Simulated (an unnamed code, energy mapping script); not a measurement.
## EuAg4Sb2: exchange couplings from total energies

Wanted: the magnetic order of EuAg4Sb2, its couplings and an estimate of its ordering temperature, by PBE+25 % on-site EXX.

Main program and level: unnamed code; PBE with 25 % exact exchange on Eu f, ortho-atomic projectors; plane waves, collinear spin, no spin–orbit coupling.

### 1. The starting structure

The structure is trigonal, space group R-3m (No. 166). The conventional cell has a = 4.724 Å, b = 4.724 Å, c = 24.689 Å, α = 90.00°, β = 90.00°, γ = 120.00°. Eu has 6 Sb at 3.32 Å and 8 Ag at 3.50 to 3.69 Å nearest. Nearest to Ag lie 4 Sb at 2.82 to 3.16 Å and 9 Ag at 2.91 to 3.53 Å and 1 Eu at 3.50 Å. Nearest to Ag lie 3 Sb at 2.79 Å and 7 Ag at 2.91 to 3.53 Å and 3 Eu at 3.69 Å. Sb has 7 Ag at 2.79 to 3.16 Å and 3 Eu at 3.32 Å nearest. Farther neighbours are not listed.

Structure file:

```cif
data_structure
_symmetry_space_group_name_H-M 'R-3m:H'
_symmetry_Int_Tables_number 166
_cell_length_a 4.7239
_cell_length_b 4.7239
_cell_length_c 24.6890
_cell_angle_alpha 90.000
_cell_angle_beta 90.000
_cell_angle_gamma 120.000
_cell_volume 477.13
loop_
_atom_site_label
_atom_site_type_symbol
_atom_site_symmetry_multiplicity
_atom_site_Wyckoff_symbol
_atom_site_fract_x
_atom_site_fract_y
_atom_site_fract_z
_atom_site_occupancy
Eu1 Eu 3 a 0.00000 0.00000 0.00000 1
Ag1 Ag 6 c 0.33333 0.66667 0.80863 1
Ag2 Ag 6 c 0.66667 0.33333 0.76744 1
Sb1 Sb 6 c 0.33333 0.66667 0.92301 1
```

Exact exchange inside the open shell alone is meant to stand in for a hybrid functional at about the cost of a +U run; the other states stay uncorrected.

### 2. Parallel start in cell A (14 atoms)

The parallel order is the zero of energy for this cell and mesh.

The input, input.yaml:

```yaml
crystal:
  lattice:
    - [-4.7239, 0.0, 0.0]
    - [0.0, 8.18203481, 0.0]
    - [2.36195, -1.363672468, -8.229666667]
  atoms:
    - { symbol: Eu, position: [0.0, 0.0, 0.0], spin: 7.0 }
    - { symbol: Eu, position: [0.5, 0.5, 0.0], spin: 7.0 }
    - { symbol: Ag, position: [0.78706, 0.92902, 0.57412] }
    - { symbol: Ag, position: [0.28706, 0.42902, 0.57412] }
    - { symbol: Ag, position: [0.71294, 0.57098, 0.42588] }
    - { symbol: Ag, position: [0.21294, 0.07098, 0.42588] }
    - { symbol: Ag, position: [0.348835, 0.782945, 0.69767] }
    - { symbol: Ag, position: [0.848835, 0.282945, 0.69767] }
    - { symbol: Ag, position: [0.151165, 0.717055, 0.30233] }
    - { symbol: Ag, position: [0.651165, 0.217055, 0.30233] }
    - { symbol: Sb, position: [0.61549, 0.87183, 0.23098] }
    - { symbol: Sb, position: [0.11549, 0.37183, 0.23098] }
    - { symbol: Sb, position: [0.88451, 0.62817, 0.76902] }
    - { symbol: Sb, position: [0.38451, 0.12817, 0.76902] }
magnetization:
  spin_polarized: true
kpoints:
  mp_grid: { grid: [7, 4, 7] }
hamiltonian:
  xc: pbe
  hubbard:
    sites: [{ species: Eu, l: f, exx: { coeff: 0.25 } }]
    projectors: ortho-atomic
scf:
  occupations: { method: fermi_dirac, width: 0.1 }
output:
  eigenvalues: true
```

Command:

```
$ dft run input.yaml --threads 8 --pin off --max-ram 14336MiB --backend cpu --events-out ev --progress --plain --runs-dir out
```

Numbers of over 12 decimals in the logs are rounded to 6 here.

Log:

```text
Engine: dft, aarch64-unknown-linux-gnu
Pseudopotentials: kind: paw
Pseudopotential: Eu, paw, valence charge 17, recommended cutoff 420 eV (normal), Eu.paw
Pseudopotential: Ag, paw, valence charge 19, recommended cutoff 420 eV (normal), Ag.paw
Pseudopotential: Sb, paw, valence charge 15, recommended cutoff 420 eV (normal), Sb.paw
Functional definition: PBE
  parameter kappa = 0.804
  parameter beta = 0.066725
  exchange = pbe_x(kappa = kappa, mu = beta*pi^2/3)
  correlation = pbe_c(beta = beta)
Crystal: 14 atoms, lattice volume = 318.086 Å³
Basis set: ecut = 420 eV, 6219 PW (Γ)
Bands: 156, of which v1, the nominal top of the filled ones, is band 123 counted from 1 (122 counted from 0)
Symmetry: 8 space group operations
Space group: R-3m (ITA 166), of the structure as read, at distance tolerance 6.8e-5 Å
Magnetic group: BNS 166.97 (UNI 1327), of the structure as read, at distance tolerance 6.8e-5 Å
k-points: 60 of 196
Non-local potential: Eu, projectors of the file, l = 0: 3, l = 1: 2, l = 2: 2, l = 3: 3
Non-local potential: Ag, projectors of the file, l = 0: 3, l = 1: 2, l = 2: 2, l = 3: 1
Non-local potential: Sb, projectors of the file, l = 0: 2, l = 1: 2, l = 2: 2, l = 3: 2
PAW form: soft (Blöchl's): semilocal exchange-correlation on the pseudo side does not see the compensation charge
PAW one-centre angular grid: Eu, 590 points (default); XC on 64 Gauss nodes
PAW one-centre angular grid: Ag, 590 points (default); XC on 64 Gauss nodes
PAW one-centre angular grid: Sb, 590 points (default); XC on 64 Gauss nodes
Initial density: superposition of atomic densities (chi_scale 0.1, normalization cell)
Starting moments: Σ|m| = 14 μB on 2 of 14 sites
Initial wavefunctions: pseudopotential atomic-orbital guess
Functional: x = pbe(κ = 0.804, μ = 0.219515), c = pbe(β = 0.066725)
SCF iter   1: F=—  HF=-104175.282391 eV  |F-HF|=—  |Δ(HF+E_count)|=         —  Δρ=1.66e-1 (↑1.66e-1 ↓1.04e-1)  dr2=4.68e1  dr2_m=4.98e1  M=13.914 μB ∫|m|=14.736 μB  β_m=1.00  ethr=3.10e-3  ⟨swp⟩=6.0  Hψ=65918  notcnv=0  defer=7
preconditioner: auto → Kerker (q_TF=auto, 2.614 Å⁻¹)  [metal: Δε(μ)=0.022 eV  Ē_g=8.138 eV  σ=0.100 eV  W_gap=0.06  n_scr=92 (ndim 8)  ℏωp=24.5 eV  f_vac=0.000  D(μ)=8.20/eV (n_scr^D=54)]
spin=Collinear: Kerker preconditioning applied to the charge; magnetization (m = ρ↑ − ρ↓) channel mixes plain (no charge-response kernel on spin).
SCF iter   2: F=—  HF=-104163.439875 eV  |F-HF|=—  |Δ(HF+E_count)|=    1.18e1  Δρ=3.79e-2 (↑3.79e-2 ↓3.44e-2)  dr2=7.48e0  dr2_m=3.19e0  M=14.086 μB ∫|m|=14.682 μB  β_m=1.00  ethr=3.10e-3  ⟨swp⟩=3.7  Hψ=43500  notcnv=0  defer=1247
SCF iter   3: F=—  HF=-104163.892836 eV  |F-HF|=—  |Δ(HF+E_count)|=   4.53e-1  Δρ=1.26e-2 (↑1.26e-2 ↓7.99e-3)  dr2=3.26e0  dr2_m=7.01e-2  M=14.087 μB ∫|m|=14.620 μB  β_m=1.00  ethr=3.04e-3  ⟨swp⟩=2.5  Hψ=23449  notcnv=0  defer=1318
[...]
SCF iter  10: F=—  HF=-104174.328351 eV  |F-HF|=—  |Δ(HF+E_count)|=   8.73e-2  Δρ=3.30e-3 (↑3.30e-3 ↓5.01e-4)  dr2=4.49e-2  dr2_m=6.39e-3  M=13.949 μB ∫|m|=14.329 μB  β_m=1.00  ethr=6.43e-6  ⟨swp⟩=2.0  Hψ=22614  notcnv=0  defer=2002
[...]
spin-set hold released at iteration 12 (site moments contracting): the magnetisation degrees of freedom join the quasi-Newton model from the next iteration; the mixer history was flushed
[...]
SCF iter  91: F=—  HF=-104174.394227 eV  |F-HF|=—  |Δ(HF+E_count)|=   6.82e-6  Δρ=3.07e-5 (↑3.07e-5 ↓1.55e-6)  dr2=3.63e-6  dr2_m=6.93e-7  M=13.895 μB ∫|m|=14.268 μB  β_m=0.01  ethr=8.89e-11  ⟨swp⟩=3.0  Hψ=33252  notcnv=0
SCF iter  92: F=—  HF=-104174.394252 eV  |F-HF|=—  |Δ(HF+E_count)|=   2.45e-5  Δρ=8.19e-5 (↑8.19e-5 ↓3.67e-6)  dr2=2.50e-5  dr2_m=4.86e-6  M=13.894 μB ∫|m|=14.266 μB  β_m=0.01  ethr=8.89e-11  ⟨swp⟩=3.1  Hψ=38754  notcnv=0  recentre
SCF iter  93: F=—  HF=-104174.394221 eV  |F-HF|=—  |Δ(HF+E_count)|=   3.08e-5  Δρ=2.85e-5 (↑2.85e-5 ↓1.36e-6)  dr2=2.97e-6  dr2_m=5.97e-7  M=13.896 μB ∫|m|=14.268 μB  β_m=0.01  ethr=8.89e-11  ⟨swp⟩=3.5  Hψ=40883  notcnv=0
SCF iter  94: F=—  HF=-104174.394212 eV  |F-HF|=—  |Δ(HF+E_count)|=   8.74e-6  Δρ=3.75e-5 (↑3.75e-5 ↓1.70e-6)  dr2=5.08e-6  dr2_m=1.03e-6  M=13.896 μB ∫|m|=14.268 μB  β_m=0.00  ethr=8.89e-11  ⟨swp⟩=3.3  Hψ=35168  notcnv=0
SCF iter  95: F=—  HF=-104174.394220 eV  |F-HF|=—  |Δ(HF+E_count)|=   8.27e-6  Δρ=3.09e-5 (↑3.09e-5 ↓1.41e-6)  dr2=3.53e-6  dr2_m=6.91e-7  M=13.896 μB ∫|m|=14.268 μB  β_m=0.00  ethr=8.89e-11  ⟨swp⟩=3.1  Hψ=34755  notcnv=0
SCF iter  96: F=—  HF=-104174.394219 eV  |F-HF|=—  |Δ(HF+E_count)|=   1.31e-6  Δρ=3.12e-5 (↑3.12e-5 ↓1.40e-6)  dr2=3.64e-6  dr2_m=7.08e-7  M=13.896 μB ∫|m|=14.268 μB  β_m=0.00  ethr=8.89e-11  ⟨swp⟩=2.0  Hψ=27424  notcnv=0
SCF iter  97: F=—  HF=-104174.394217 eV  |F-HF|=—  |Δ(HF+E_count)|=   1.78e-6  Δρ=3.19e-5 (↑3.19e-5 ↓1.46e-6)  dr2=3.73e-6  dr2_m=7.41e-7  M=13.896 μB ∫|m|=14.268 μB  β_m=0.00  ethr=8.89e-11  ⟨swp⟩=2.0  Hψ=26819  notcnv=0
SCF iter  98: F=—  HF=-104174.394219 eV  |F-HF|=—  |Δ(HF+E_count)|=   2.00e-6  Δρ=2.94e-5 (↑2.94e-5 ↓1.35e-6)  dr2=3.23e-6  dr2_m=6.26e-7  M=13.896 μB ∫|m|=14.268 μB  β_m=0.00  ethr=8.89e-11  ⟨swp⟩=3.0  Hψ=54292  notcnv=0
SCF iter  99: F=—  HF=-104174.394223 eV  |F-HF|=—  |Δ(HF+E_count)|=   4.13e-6  Δρ=3.18e-5 (↑3.18e-5 ↓1.45e-6)  dr2=3.75e-6  dr2_m=7.33e-7  M=13.896 μB ∫|m|=14.268 μB  β_m=0.00  ethr=8.89e-11  ⟨swp⟩=2.4  Hψ=54312  notcnv=0
SCF iter 100: F=—  HF=-104174.394228 eV  |F-HF|=—  |Δ(HF+E_count)|=   4.22e-6  Δρ=3.41e-5 (↑3.41e-5 ↓1.62e-6)  dr2=4.37e-6  dr2_m=8.35e-7  M=13.895 μB ∫|m|=14.268 μB  β_m=0.00  ethr=8.89e-11  ⟨swp⟩=3.4  Hψ=55535  notcnv=0
Occupation matrices written to <dir>
Error: did not converge after 100 iterations: dr2 = 4.37e-6 (threshold 1.00e-7), under the density mixer `msr1`, which `scf.mixing.algorithm: auto` chose by the deck's other keys (type `scf.mixing.algorithm: msr1` to keep it); raise `scf.max_iter`, which need not help a stalled SCF, or adjust the mixing (`scf.mixing`) or, under a smearing, its width (`scf.occupations.width`, in either direction: another width is another result); this SCF holds its density and magnetisation to the symmetry operations that it keeps, and cannot end on a state that breaks one of them: if the state sought breaks one, re-run with `crystal.symmetry.detect: [rest of the remark cut]
```

Wall time 6.6 min (8 threads of Arm Neoverse V2, shared host); peak memory 5.4 GiB.

The run stopped without converging, so none of its numbers is a property of the system.

The program's message: “Error: did not converge after 100 iterations: dr2 = 4.37e-6 (threshold 1.00e-7), under the density mixer `msr1`, which `scf.mixing.algorithm: auto` chose by the deck's other keys (type `scf.mixing.alg …”

### 3. From energies to couplings

Each energy difference is a sum of couplings weighted by the pairs that the order reverses. A few near shells are fitted to the differences by least squares. Energies are those extrapolated to zero occupation width, not the free energies F.

No pair of orders in one cell converged with its signs kept, so no coupling can be fitted.

### 4. Summary of results

```yaml
couplings: not obtained
```

**Reading.** The runs did not converge or finish, so there are no energies to compare.

[Logs and program files are shortened in this print: banners, set-up blocks, solver, clock and traceback lines can be left out without a mark of their own.]

[Logs are printed without paths, hosts, clocks, repeated set-up lines and the standing remarks that a program may print on its own settings, such as how far it seeks lower states.]

[Hosts, paths, dates, database ids (printed as entryN), source tags and the programs' standing remarks are cut or masked in the printed files.]

[Where a cell is said to come from a database of computed structures, the database is the Materials Project.]
